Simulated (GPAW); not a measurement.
**How TlBr absorbs and reflects light**

Wanted: where TlBr starts to absorb, how strongly, and its refractive index.

Program: GPAW 26.7.0. Level of theory: DFT, PBE, plane-wave PAW (GPAW data sets), scalar-relativistic, RPA, optical limit. Results are calculated unless marked as measured.

## (1) Starting point

It takes space group Pm-3m (No. 221, cubic). The conventional cell has a = 3.980 Å, b = 3.980 Å, c = 3.980 Å, α = 90.00°, β = 90.00°, γ = 90.00°. Tl has 8 Br at 3.45 Å nearest. Br has 8 Tl at 3.45 Å nearest. Farther neighbours and most contacts between anions are not listed.

## (2) Ground state

The self-consistent density comes first; it also tells whether there is a gap, which decides the occupations and the need for a Drude term.

This step: DFT, PBE, plane-wave PAW (GPAW data sets), scalar-relativistic, ground state (GPAW 26.7.0).

The input, gs.py:

```python
from ase import Atoms
from ase.dft.bandgap import bandgap
from gpaw import GPAW, PW, FermiDirac

atoms = Atoms(['Tl', 'Br'],
              cell=[[3.980000000000, 0.000000000000, 0.000000000000],
                    [0.000000000000, 3.980000000000, 0.000000000000],
                    [0.000000000000, 0.000000000000, 3.980000000000]],
              scaled_positions=[[0.000000000000, 0.000000000000, 0.000000000000],
                                [0.500000000000, 0.500000000000, 0.500000000000]],
              pbc=[True, True, True])
atoms.calc = GPAW(mode=PW(500), xc='PBE', kpts={'size': (6, 6, 6), 'gamma': True},
                  occupations=FermiDirac(0.05), maxiter=150, txt='gs.txt')
print('energy (eV)', atoms.get_potential_energy())
print('Fermi level (eV)', atoms.calc.get_fermi_level())
print('valence electrons', atoms.calc.get_number_of_electrons())
print('gap (eV)', bandgap(atoms.calc, output=None)[0])
print('direct gap (eV)', bandgap(atoms.calc, direct=True, output=None)[0])
atoms.calc.write('gs.gpw')
```

Launch:

```sh
$ OMP_NUM_THREADS=1 python gs.py
```

Numbers of over 12 decimals in the logs are rounded to 6 here.

What it wrote:

```text
__  _  _
 | _ |_)|_||  |
 |__||  | ||/\| - 26.7.0

Versions:
  Python: 3.12.14
  ASE:    3.29.0
  Numpy:  2.5.5
  Scipy:  1.18.1
  Libxc:  7.0.0

Input parameters:
  mode=PW(ecut=500.0),
  kpts=MonkhorstPack(size=(6, 6, 6), gamma=True),
  maxiter=150,
  occupations=Occupations(name='fermi-dirac', width=0.05, fixmagmom=False),
  xc=XC(name='PBE')

Diagonalizing LCAO Hamiltonian
Converting LCAO to pw mode
   .---------.
  /|         |
 * |         |
 | |   Br    |
 | |         |
 | .---------.
 |/         /
 Tl--------*

Atoms  # Å, Bohr magnetons
|   | symbol |        x |        y |        z |    initial magnetic moments |
| 0 |     Tl | 0.000000 | 0.000000 | 0.000000 | ( 0.0000,  0.0000,  0.0000) |
| 1 |     Br | 1.990000 | 1.990000 | 1.990000 | ( 0.0000,  0.0000,  0.0000) |

Unit cell  # Å
| periodic |        x |        y |        z |  lengths |    angles |
|      yes | 3.980000 | 0.000000 | 0.000000 | 3.980000 | 90.000000 |
|      yes | 0.000000 | 3.980000 | 0.000000 | 3.980000 | 90.000000 |
|      yes | 0.000000 | 0.000000 | 3.980000 | 3.980000 | 90.000000 |

Number of symmetries: 48
Symmetry operations  # r_c * U_cc + t_c -> r_c
|    | kind |            matrix            |
|  0 |  E   |  1, 0, 0,  0, 1, 0,  0, 0, 1 |
|  1 |  σ   |  1, 0, 0,  0, 1, 0,  0, 0,-1 |
|  2 |  σ   |  1, 0, 0,  0, 0, 1,  0, 1, 0 |
|  3 |  C4  |  1, 0, 0,  0, 0, 1,  0,-1, 0 |
|  4 |  C4  |  1, 0, 0,  0, 0,-1,  0, 1, 0 |
|  5 |  σ   |  1, 0, 0,  0, 0,-1,  0,-1, 0 |
|  6 |  σ   |  1, 0, 0,  0,-1, 0,  0, 0, 1 |
|  7 |  C2  |  1, 0, 0,  0,-1, 0,  0, 0,-1 |
|  8 |  σ   |  0, 1, 0,  1, 0, 0,  0, 0, 1 |
|  9 |  C2  |  0, 1, 0,  1, 0, 0,  0, 0,-1 |
| 10 |  C3  |  0, 1, 0,  0, 0, 1,  1, 0, 0 |
| 11 |  S6  |  0, 1, 0,  0, 0, 1, -1, 0, 0 |
| 12 |  S6  |  0, 1, 0,  0, 0,-1,  1, 0, 0 |
| 13 |  C3  |  0, 1, 0,  0, 0,-1, -1, 0, 0 |
| 14 |  C4  |  0, 1, 0, -1, 0, 0,  0, 0, 1 |
| 15 |  S4  |  0, 1, 0, -1, 0, 0,  0, 0,-1 |
| 16 |  C3  |  0, 0, 1,  1, 0, 0,  0, 1, 0 |
| 17 |  S6  |  0, 0, 1,  1, 0, 0,  0,-1, 0 |
| 18 |  σ   |  0, 0, 1,  0, 1, 0,  1, 0, 0 |
| 19 |  C4  |  0, 0, 1,  0, 1, 0, -1, 0, 0 |
| 20 |  C2  |  0, 0, 1,  0,-1, 0,  1, 0, 0 |
| 21 |  S4  |  0, 0, 1,  0,-1, 0, -1, 0, 0 |
| 22 |  S6  |  0, 0, 1, -1, 0, 0,  0, 1, 0 |
| 23 |  C3  |  0, 0, 1, -1, 0, 0,  0,-1, 0 |
| 24 |  S6  |  0, 0,-1,  1, 0, 0,  0, 1, 0 |
| 25 |  C3  |  0, 0,-1,  1, 0, 0,  0,-1, 0 |
| 26 |  C4  |  0, 0,-1,  0, 1, 0,  1, 0, 0 |
| 27 |  σ   |  0, 0,-1,  0, 1, 0, -1, 0, 0 |
| 28 |  S4  |  0, 0,-1,  0,-1, 0,  1, 0, 0 |
| 29 |  C2  |  0, 0,-1,  0,-1, 0, -1, 0, 0 |
| 30 |  C3  |  0, 0,-1, -1, 0, 0,  0, 1, 0 |
| 31 |  S6  |  0, 0,-1, -1, 0, 0,  0,-1, 0 |
| 32 |  C4  |  0,-1, 0,  1, 0, 0,  0, 0, 1 |
| 33 |  S4  |  0,-1, 0,  1, 0, 0,  0, 0,-1 |
| 34 |  S6  |  0,-1, 0,  0, 0, 1,  1, 0, 0 |
| 35 |  C3  |  0,-1, 0,  0, 0, 1, -1, 0, 0 |
| 36 |  C3  |  0,-1, 0,  0, 0,-1,  1, 0, 0 |
| 37 |  S6  |  0,-1, 0,  0, 0,-1, -1, 0, 0 |
| 38 |  σ   |  0,-1, 0, -1, 0, 0,  0, 0, 1 |
| 39 |  C2  |  0,-1, 0, -1, 0, 0,  0, 0,-1 |
| 40 |  σ   | -1, 0, 0,  0, 1, 0,  0, 0, 1 |
| 41 |  C2  | -1, 0, 0,  0, 1, 0,  0, 0,-1 |
| 42 |  C2  | -1, 0, 0,  0, 0, 1,  0, 1, 0 |
| 43 |  S4  | -1, 0, 0,  0, 0, 1,  0,-1, 0 |
| 44 |  S4  | -1, 0, 0,  0, 0,-1,  0, 1, 0 |
| 45 |  C2  | -1, 0, 0,  0, 0,-1,  0,-1, 0 |
| 46 |  C2  | -1, 0, 0,  0,-1, 0,  0, 0, 1 |
| 47 |  i   | -1, 0, 0,  0,-1, 0,  0, 0,-1 |

BZ-sampling:
  Number of BZ points: 216
  Number of IBZ points: 20

  Monkhorst-Pack size: [6, 6, 6]
  Monkhorst-Pack shift: [0.083333, 0.083333, 0.083333]

K-points  # in reciprocal-cell coordinates
|     |                                coordinates |     weight |
|   0 | (  0.00000000,   0.00000000,   0.00000000) | 0.00462963 |
|   1 | (  0.16666667,   0.00000000,   0.00000000) | 0.02777778 |
|   2 | (  0.16666667,   0.16666667,   0.00000000) | 0.05555556 |
|   3 | (  0.16666667,   0.16666667,   0.16666667) | 0.03703704 |
|   4 | (  0.33333333,   0.00000000,   0.00000000) | 0.02777778 |
|   5 | (  0.33333333,   0.16666667,   0.00000000) | 0.11111111 |
|   6 | (  0.33333333,   0.16666667,   0.16666667) | 0.11111111 |
|   7 | (  0.33333333,   0.33333333,   0.00000000) | 0.05555556 |
|   8 | (  0.33333333,   0.33333333,   0.16666667) | 0.11111111 |
|   9 | (  0.33333333,   0.33333333,   0.33333333) | 0.03703704 |
| ... |                                            |            |
|  19 | (  0.50000000,   0.50000000,   0.50000000) | 0.00462963 |

Plane wave coefficients: 1628
Cutoff: 500.0 eV

Spin-components: 1 (collinear spins)
Bands:           13
Projectors:      11
Spin-degeneracy: 2
Datatype:        complex128

Parallelization:
  kpt:    1
  domain: 1
  band:   1

Density:
  Valence electrons: 20.0
  Components: 1
  Grid points: [21 21 21]
  Charge: 0.0  # |e|

Potential:
  Grid points: [21 21 21]

species:
  Tl:
    name:    Thallium
    id:
    Z:       81.0
    valence: 13
    core:    68
    charge:  0.0  # [|e|]
    compensation charges:
      type: gauss
      rc: 0.38  # [Å]
      lmax: 2
    cutoffs:
      filter: 2.11  # [Å]
      core: 2.55  # [Å]
    projectors
    | kind |    occ | energy [eV] | rcut [Å] |
    |   6s |  2.000 |      -9.493 |    1.212 |
    |   6p |  1.000 |      -2.379 |    1.270 |
    |   5d | 10.000 |     -15.517 |    1.191 |
    |    s |        |      17.718 |    1.212 |
    |    p |        |      24.832 |    1.270 |
    |    d |        |      11.695 |    1.191 |

    Using partial waves for Tl as LCAO basis

  Br:
    name:    Bromine
    id:
    Z:       35.0
    valence: 7
    core:    28
    charge:  0.0  # [|e|]
    compensation charges:
      type: gauss
      rc: 0.35  # [Å]
      lmax: 2
    cutoffs:
      filter: 1.98  # [Å]
      core: 2.38  # [Å]
    projectors
    | kind |    occ | energy [eV] | rcut [Å] |
    |   4s |  2.000 |     -20.121 |    1.111 |
    |   4p |  5.000 |      -7.861 |    1.111 |
    |    s |        |       7.091 |    1.111 |
    |    p |        |      19.351 |    1.111 |
    |    d |        |       0.000 |    1.111 |

    Using partial waves for Br as LCAO basis

Reference energy: -620947.228001  # eV

eigensolver:
  PPCG
  Converge bands: occupied
  niter=2

density mixing:
  MSR1-Mixer
  Pratt-step length: 0.05
  Maximum mixing coefficient: 0.75
  Old densities: 10
  SVD Regularization: 0.005
  Good broyden scale: 1.0
  Trust region scale: 1.0
  Backstep threshold: 4.0
  History deletion threshold: 6.0
  Fourier metric: weight=20.0, sigma=0.015

occupation numbers:
  Fermi-Dirac:
    width: 0.0500  # eV

poisson solver:
  ecut: 4000.0  # eV

xc functional:
  name: PBE with 2 nearest neighbor stencil

convergence criteria:
- Maximum [total energy] change in last 3 cyles: 0.0005 eV / valence electron
- Maximum integral of absolute [dens]ity change: 0.0001 electrons / valence electron
- Maximum integral of absolute [eigenst]ate change: 4e-08 eV^2 / valence electron
maximum number of iterations: 150

SCF iterations
|iter     |      energy | eigst |  dens |
|iter:   1||   -5.993678 | -0.90 |       |
|iter:   2||   -5.942875 | -2.53 | -1.36 |
|iter:   3||   -5.753891 | -1.75 | -1.40 |
|iter:   4||   -5.753815 | -4.00 | -1.97 |
|iter:   5||   -5.754175c| -4.63 | -2.39 |
|iter:   6||   -5.754209c| -5.74 | -3.21 |
|iter:   7||   -5.754212c| -6.97 | -3.78 |
|iter:   8||   -5.754212c| -7.87c| -4.56c|

Converged in 8 steps
SCF loop duration: 4.898 s (0.612 s/step)
Energy contributions relative to reference atoms: (reference = -620947.228001)

Energy contributions:
  Kinetic:          13.483453
  Coulomb:         -13.813369
  Zero:              0.028696
  External:          0.000000
  Xc:               -5.452993
  Entropy:          -0.000000
  Spinorbit:         0.000000
  ----------------------------
  Free energy:      -5.754212
  Extrapolated:     -5.754212

dipole moment: (-16.491846, -16.491846, -16.491846)  # |e|*Ang

Fermi level: 4.071
Eigenvalues  # (at kpt = [0.000, 0.000, 0.000])
| band index |      eig [eV] | occ [0-2] |
|          0 |       -10.580 |     2.000 |
|        ... |               |           |
|          2 |        -6.949 |     2.000 |
|          3 |        -6.776 |     2.000 |
|          4 |        -6.776 |     2.000 |
|          5 |        -6.776 |     2.000 |
|          6 |        -1.453 |     2.000 |
|          7 |         1.838 |     2.000 |
|          8 |         1.838 |     2.000 |
|          9 |         1.838 |     2.000 |
|         10 |        10.333 |     0.000 |
|         11 |        10.333 |     0.000 |
|         12 |        10.333 |     0.000 |

Gap: 1.810 eV
Transition (v -> c):
  (s=0, k=10, n=9, [0.50, 0.00, 0.00]) -> (s=0, k=10, n=10, [0.50, 0.00, 0.00])
No difference between direct/indirect transitions

--- standard output ---
energy (eV) -5.754212
Fermi level (eV) 4.070958
valence electrons 20.0
gap (eV) 1.809987
direct gap (eV) 1.809987
```

It took 6.2 s on 1 thread of Arm Neoverse V2, shared host; peak memory 0.14 GiB.

This step gave:

| Item | Value |
| --- | --- |
| energy | -5.754 eV |
| Fermi energy | 4.071 eV |
| gap on the k-mesh | 1.810 eV |
| direct gap on the mesh | 1.810 eV |
| electrons | 20 |

There is a gap, 1.81 eV on this mesh (points off the mesh can give less), so no carriers' term is needed.

## (3) Bands for the response

At the fixed density, many empty bands are solved on the mesh of the response, since the spectrum sums over them.

This step: DFT, PBE, plane-wave PAW (GPAW data sets), scalar-relativistic, bands at fixed density (GPAW 26.7.0).

The input, nscf.py:

```python
from ase.dft.bandgap import bandgap
from gpaw import GPAW, FermiDirac

calc = GPAW('gs.gpw').fixed_density(kpts={'size': (9, 9, 9), 'gamma': True}, nbands=46, convergence={'bands': 40},
                                    occupations=FermiDirac(0.001), txt='nscf.txt')
print('gap (eV)', bandgap(calc, output=None)[0])
print('direct gap (eV)', bandgap(calc, direct=True, output=None)[0])
print('top band over the Fermi level (eV)', min(calc.get_eigenvalues(kpt=k)[39] for k in range(len(calc.get_ibz_k_points()))) - calc.get_fermi_level())
calc.write('full.gpw', mode='all')
```

Launch:

```sh
$ OMP_NUM_THREADS=1 python nscf.py
```

What it wrote:

```text
Diagonalizing LCAO Hamiltonian
Converting LCAO to pw mode
convergence criteria:
- Maximum integral of absolute [eigenst]ate change: 4e-08 eV^2 / valence electron
maximum number of iterations: 150

SCF iterations
|iter     |      energy | eigst |  dens |
|iter:   1||             | +3.64 |       |
|iter:   2||             | +2.25 |       |
|iter:   3||             | +1.28 |       |
|iter:   4||             | +0.30 |       |
|iter:   5||             | -0.53 |       |
|iter:   6||             | -1.30 |       |
|iter:   7||             | -2.06 |       |
|iter:   8||             | -2.87 |       |
|iter:   9||             | -3.62 |       |
|iter:  10||             | -4.38 |       |
|iter:  11||             | -5.14 |       |
|iter:  12||             | -5.89 |       |
|iter:  13||             | -6.64 |       |
|iter:  14||             | -7.23 |       |
|iter:  15||             | -7.72c|       |
SCF steps: 15
  __  _  _
 | _ |_)|_||  |
 |__||  | ||/\| - 26.7.0

Versions:
  Python: 3.12.14
  ASE:    3.29.0
  Numpy:  2.5.5
  Scipy:  1.18.1
  Libxc:  7.0.0

Input parameters:
  mode=PW(ecut=500.0),
  convergence={'bands': 40},
  gpts=array([21, 21, 21]),
  kpts=MonkhorstPack(size=(9, 9, 9), gamma=True),
  maxiter=150,
  nbands=46,
  occupations=Occupations(name='fermi-dirac', width=0.001, fixmagmom=False),
  parallel={},
  xc=XC(name='PBE')

--- standard output ---
gap (eV) 2.091074
direct gap (eV) 2.091074
top band over the Fermi level (eV) 29.036729
```

It took 53 s on 1 thread; peak memory 0.19 GiB.

This step gave:

* gap on the k-mesh: 2.091 eV
* direct gap on the mesh: 2.091 eV

## (4) Dielectric function, RPA

Local fields let the induced charge screen the field inside the cell, which as a rule lowers ε, most along directions where the density is uneven.

This step: DFT, PBE, plane-wave PAW (GPAW data sets), scalar-relativistic, RPA, optical limit (GPAW 26.7.0).

The input, df.py:

```python
from gpaw.response.df import DielectricFunction

df = DielectricFunction('full.gpw', frequencies={'type': 'nonlinear', 'domega0': 0.03, 'omega2': 8},
                        ecut=50,
                        eta=0.15,
                        nbands=40,
                        txt='df.txt')
for direction in ['x']:
    df.get_dielectric_function(xc='RPA', direction=direction, filename=f'df_{direction}.csv')
```

Launch:

```sh
$ OMP_NUM_THREADS=1 python df.py
```

What it wrote:

```text
Using integrator: PointIntegrator
NonLinearFrequencyDescriptor(from 0.000 to 48.709 eV, 462 points)
Nonperiodic BCs:  [False False False]
Using integrator: PointIntegrator
NonLinearFrequencyDescriptor(from 0.000 to 48.709 eV, 462 points)
Nonperiodic BCs:  [False False False]

Calculating chi0 body with:
    Ground state adapter containing:
    Number of spins: 1
    Number of kpoints: 729
    Number of irreducible kpoints: 35
    Number of completely occupied states: 10
    Number of partially occupied states: 10

    Linear response parametrization:
    q_c: [0.0, 0.0, 0.0]
    Number of frequency points: 462
    Planewave cutoff: 50.0
    Number of bands: 40
    Number of planewaves: 57
    Broadening (eta): 0.15

Integrating chi0 body.

Symmetries of q_c:
    Direct symmetries (Uq -> q): 48
    Indirect symmetries (TUq -> q): 0
In total 48 allowed symmetries.

35 groups of equivalent kpoints. 95.198903% reduction.

Integral kind: spectral function

Calculating chi0 optical extensions with:
    Ground state adapter containing:
    Number of spins: 1
    Number of kpoints: 729
    Number of irreducible kpoints: 35
    Number of completely occupied states: 10
    Number of partially occupied states: 10

    Linear response parametrization:
    Number of frequency points: 462
    Planewave cutoff: 50.0
    Number of bands: 40
    Number of planewaves: 57
    Broadening (eta): 0.15
Integrating chi0 head and wings.

Symmetries of q_c:
    Direct symmetries (Uq -> q): 48
    Indirect symmetries (TUq -> q): 0
In total 48 allowed symmetries.

35 groups of equivalent kpoints. 95.198903% reduction.

Integral kind: spectral function wings
```

It took 7.2 s on 1 thread; peak memory 0.29 GiB.

This step gave:

| Property | Result |
| --- | --- |
| electronic dielectric constant ε∞, mean over x, y and z (by symmetry where fewer were run) | 5.627 |
| main peak of Im epsilon, first axis | 4.835 eV |

Some rows of df_x.csv (energy; Re and Im without local fields; Re and Im with them):

```text
0.000000, 6.489557, 0.000000, 5.626977, 0.000000
0.429336, 6.538270, 0.034801, 5.668467, 0.029658
0.878195, 6.703509, 0.078784, 5.809440, 0.067326
1.347938, 7.046857, 0.151336, 6.103633, 0.130178
1.840057, 7.764381, 0.388979, 6.724546, 0.340816
2.356191, 8.703353, 1.007203, 7.519015, 0.886438
2.898142, 8.844621, 2.442288, 7.531194, 2.191495
3.467895, 9.782090, 4.377528, 8.200096, 3.748649
4.067647, 9.336241, 8.615862, 7.766908, 7.107807
4.699832, 6.373025, 12.592222, 5.757631, 9.715480
5.367152, -0.069815, 8.599570, 0.244880, 7.074038
6.072622, -0.988086, 5.827593, -0.489052, 4.807441
6.819608, -1.047945, 3.913125, -0.778215, 3.385419
7.611886, -0.896732, 2.460560, -0.979784, 2.098923
8.453705, 0.143785, 3.157670, 0.773004, 2.055282
9.349861, 0.386517, 2.943555, 0.631291, 1.869964
10.305790, -0.992096, 1.538229, -0.564056, 1.600188
11.327680, 0.058414, 1.372715, 0.351479, 1.155501
12.422601, 0.419109, 1.374536, 0.563338, 0.912489
13.598673, -0.050125, 1.868984, 0.705118, 1.399655
```

Values under the direct gap are tails of Lorentzian lines. Im ε, E ∥ x against photon energy; read off at these points:

| photon energy (eV) | Im ε, E ∥ x |
| --- | --- |
| 0.00 | 0 |
| 0.50 | 0.0349 |
| 1.00 | 0.0802 |
| 1.50 | 0.164 |
| 2.00 | 0.622 |
| 2.50 | 1.59 |
| 3.00 | 2.47 |
| 3.50 | 3.93 |
| 4.00 | 6.50 |
| 4.50 | 7.70 |
| 4.84 | 10.9 |
| 5.00 | 9.68 |
| 5.50 | 7.01 |
| 6.00 | 4.59 |
| 6.50 | 3.92 |
| 7.00 | 3.32 |
| 7.50 | 2.33 |
| 8.00 | 1.26 |
| 8.50 | 2.14 |
| 9.00 | 1.90 |
| 9.50 | 2.29 |
| 10.00 | 2.07 |
| 10.50 | 1.05 |
| 11.00 | 1.20 |
| 11.50 | 1.23 |
| 12.00 | 0.956 |
| 12.50 | 0.953 |
| 13.00 | 0.939 |
| 13.50 | 1.31 |

The Re ε, E ∥ x by photon energy:

```csv
photon energy (eV),"Re ε, E ∥ x"
0.0,5.63
0.5,5.68
1.0,5.87
1.5,6.25
2.0,6.98
2.5,7.95
3.0,7.83
3.5,8.17
4.0,8.23
4.5,5.79
5.0,0.754
5.5,-0.678
6.0,-0.410
6.5,-0.102
7.0,-0.419
7.5,-1.03
8.0,-0.0894
8.5,0.692
9.0,0.427
9.5,0.585
10.0,0.156
10.5,-0.221
11.0,0.294
11.5,0.465
12.0,0.204
12.5,0.588
13.0,0.646
13.5,0.799
```

The loss function −Im 1/ε at q → 0, E ∥ x has structure finer than the step of the table below, so its rows give means over 0.5 eV, whole bins alone (the curve runs from 0 to 14.0 eV). Peaks (eV: height): 8.09: 0.810, 10.59: 0.999, 12.02: 1.01.

Values under the direct gap are tails of Lorentzian lines. Table of loss function −Im 1/ε at q → 0, E ∥ x by energy loss; means over each step:

```csv
energy loss (eV),"loss function −Im 1/ε at q → 0, E ∥ x"
0.5,0.00109
1.0,0.00235
1.5,0.00434
2.0,0.0120
2.5,0.0254
3.0,0.0394
3.5,0.0481
4.0,0.0618
4.5,0.0800
5.0,0.104
5.5,0.150
6.0,0.208
6.5,0.258
7.0,0.287
7.5,0.362
8.0,0.695
8.5,0.456
9.0,0.508
9.5,0.447
10.0,0.490
10.5,0.809
11.0,0.794
11.5,0.730
12.0,0.931
12.5,0.792
13.0,0.694
13.5,0.572
```

Values under the direct gap are tails of Lorentzian lines. The Im ε, E ∥ x by photon energy; read off at these points:

```csv
photon energy (eV),without local fields,with local fields
0.00,0,0
0.50,0.0410,0.0349
1.00,0.0937,0.0802
1.50,0.190,0.164
2.00,0.702,0.622
2.50,1.80,1.59
3.00,2.79,2.47
3.50,4.59,3.93
4.00,7.89,6.50
4.50,9.75,7.70
4.79,13.5,10.7
4.84,13.4,10.9
5.00,11.5,9.68
5.50,8.16,7.01
6.00,5.65,4.59
6.50,4.83,3.92
7.00,3.95,3.32
7.50,2.65,2.33
8.00,1.94,1.26
8.50,3.02,2.14
9.00,2.61,1.90
9.50,3.29,2.29
10.00,2.53,2.07
10.50,1.13,1.05
11.00,1.47,1.20
11.50,1.33,1.23
12.00,1.32,0.956
12.50,1.41,0.953
13.00,1.36,0.939
13.50,1.95,1.31
```

Refractive index n and extinction k against photon energy:

| photon energy (eV) | n | k |
| --- | --- | --- |
| 0.0 | 2.37 | 0 |
| 0.5 | 2.38 | 0.00732 |
| 1.0 | 2.42 | 0.0165 |
| 1.5 | 2.50 | 0.0328 |
| 2.0 | 2.64 | 0.118 |
| 2.5 | 2.83 | 0.281 |
| 3.0 | 2.83 | 0.436 |
| 3.5 | 2.94 | 0.669 |
| 4.0 | 3.06 | 1.06 |
| 4.5 | 2.78 | 1.39 |
| 5.0 | 2.29 | 2.12 |
| 5.5 | 1.78 | 1.97 |
| 6.0 | 1.45 | 1.58 |
| 6.5 | 1.38 | 1.42 |
| 7.0 | 1.21 | 1.37 |
| 7.5 | 0.872 | 1.34 |
| 8.0 | 0.767 | 0.823 |
| 8.5 | 1.21 | 0.882 |
| 9.0 | 1.09 | 0.872 |
| 9.5 | 1.21 | 0.942 |
| 10.0 | 1.06 | 0.979 |
| 10.5 | 0.655 | 0.805 |
| 11.0 | 0.876 | 0.688 |
| 11.5 | 0.943 | 0.651 |
| 12.0 | 0.769 | 0.622 |
| 12.5 | 0.924 | 0.516 |
| 13.0 | 0.945 | 0.497 |
| 13.5 | 1.08 | 0.608 |

At chosen wavelengths:

```
wavelength (nm)     n      k  R (%)     1/α
           1550  2.40  0.012   17.0  9.9 µm
            633  2.63  0.100   20.3  504 nm
            532  2.73  0.153   21.6  277 nm
            365  2.91  0.569   25.4   51 nm
            308  3.05  1.107   30.8   22 nm
            248  2.29  2.117   40.2  9.3 nm
            193  1.31  1.378   27.6   11 nm
```

Below the direct gap, k and the depth come from the tails of the Lorentzian lines, not from transitions.

## (5) Summary of results

| Item | Value |
| --- | --- |
| electronic dielectric constant ε∞, mean over x, y and z (by symmetry where fewer were run) (RPA) | 5.63 |
| main peak of Im epsilon, first axis | 4.84 eV |

What this shows: At this level (PBE, RPA) TlBr has ε∞ = 5.63 and n = 2.40 at 1550 nm, and Im ε peaks at 4.8 eV. On the mesh the gap is 2.09 eV and the least direct gap 2.09 eV. Local fields change the static value along x from 6.49 to 5.63 (-13 %). Distinct maxima of Im ε, read by a parabola through the highest points, lie at 4.84 eV (11), 6.59 eV (4.1) and 9.58 eV (2.4). Excitons and phonon-assisted transitions are missing; PBE gaps are as a rule too small, which pulls the onset down and ε∞ up, while the missing spin-orbit coupling works the other way with such heavy atoms. Spin-orbit coupling is left out although heavy atoms are present. The sum runs over mesh points, so small or evenly spaced maxima can still be ripples of the mesh.

[Machine, clock and banner lines and Python warnings are left out of the logs.]

[Logs are printed without paths, hosts, clocks, repeated set-up lines and the standing remarks that a program may print on its own settings, such as how far it seeks lower states.]

[Hosts, paths, dates, database ids (printed as entryN), source tags and the programs' standing remarks are cut or masked in the printed files.]
